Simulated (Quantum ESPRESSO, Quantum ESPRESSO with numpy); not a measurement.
## CdS (Hawleyite): gap against imposed strain, fitted and tested on a withheld row

System: CdS (Hawleyite), 1 Cd and 1 S in the cell. From the study “CdS (Hawleyite) under uniaxial strain along [110]”.

Method: DFT PBE, scalar-relativistic, plane waves, PseudoDojo norm-conserving pseudopotentials, table sr-pbe-0.4.1-standard (Quantum ESPRESSO 7.5). Settings shared by all rows: cutoff 102 Ry, 6×6×6 k-mesh. Under compression the gap changes by -27 meV for each per cent of compression (line through 5 points, worst residual 1 meV). Under tension the gap changes by -30 meV for each per cent of tension (line through 5 points, worst residual 1 meV). The strain splits the valence top: the next level lies 39 meV below it at -1 % and 16 meV below it at +1 %. Without spin–orbit coupling, spacings that are not well above its splitting, and the hole masses, are not those of the real crystal. Semilocal functionals usually give gaps that are too small, and light masses that are too light along with them. Spin–orbit coupling is left out, which can shift and split bands of the heavier elements.

Strain along [110] imposed, the two axes across it free; first free axis [1-10], second [001].

The table, with one value held back:

| imposed strain | gap (eV) |
| --- | --- |
| -0.02 | 0.9850 |
| -0.015 | 0.9993 |
| -0.01 | 1.0132 |
| -0.005 | 1.0258 |
| 0 | 1.0382 |
| 0.005 | ? |
| 0.01 | 1.0101 |
| 0.015 | 0.9949 |
| 0.02 | 0.9799 |

**Question.** Fit the rows given and predict the gap at imposed strain = 0.005.

**Law.** Strain of this kind splits degenerate edges, and another branch bounds the gap on each side of zero, so two straight lines meet in a kink at x = 0, where x is the imposed strain. In symbols, E_g = c0 + c1 min(x, 0) + c2 max(x, 0), with gap in eV.

**Fit.** Least squares on 8 rows gives c0 = 1.03903, c1 = 2.66821 and c2 = -2.94344.

| imposed strain | computed | fit | computed − fit |
| --- | --- | --- | --- |
| -0.02 | 0.9850 | 0.98567 | -0.00067 |
| -0.015 | 0.9993 | 0.99901 | 0.00029 |
| -0.01 | 1.0132 | 1.01235 | 0.00085 |
| -0.005 | 1.0258 | 1.02569 | 0.00011 |
| 0 | 1.0382 | 1.03903 | -0.00083 |
| 0.01 | 1.0101 | 1.00960 | 0.00050 |
| 0.015 | 0.9949 | 0.99488 | 0.00002 |
| 0.02 | 0.9799 | 0.98016 | -0.00026 |

The gap moves by -26.7 meV for each per cent of compression and by -29.4 meV for each per cent of tension.

**Prediction.** At imposed strain = 0.005 the law predicts 1.02431 eV. The computed value is 1.0258 eV, 0.00149 above the prediction (0.1 % of it). The row lies between fitted rows, so this is an interpolation. The miss is 2.8 times the rms residual of the fit, 0.00053.

Measured cost of this study's runs, whether or not they are used above (Quantum ESPRESSO's pw.x, PBE, CdS, 2 atoms, cutoff 102 Ry), all on 4 MPI ranks of Arm Neoverse V2, shared host:

| run | k-mesh | dense mesh | runs | wall time |
| --- | --- | --- | --- | --- |
| SCF | 6×6×6 | – | 3 | 7.5 to 9.1 s each |
| cell relaxation | 6×6×6 | – | 1 | 45 s |
| relaxation of atoms | 6×6×6 | – | 22 | 23 to 96 s each |
| states at fixed density | 8×8×8 | 8×8×8 | 9 | 33 to 36 s each |
| bands at fixed density | – | – | 18 | 32 to 40 s each |

Each time is that of one step. Some steps read the files of earlier runs, which need not all be listed here.

[Hosts, paths, dates, database ids (printed as entryN), source tags and the programs' standing remarks are cut or masked in the printed files.]
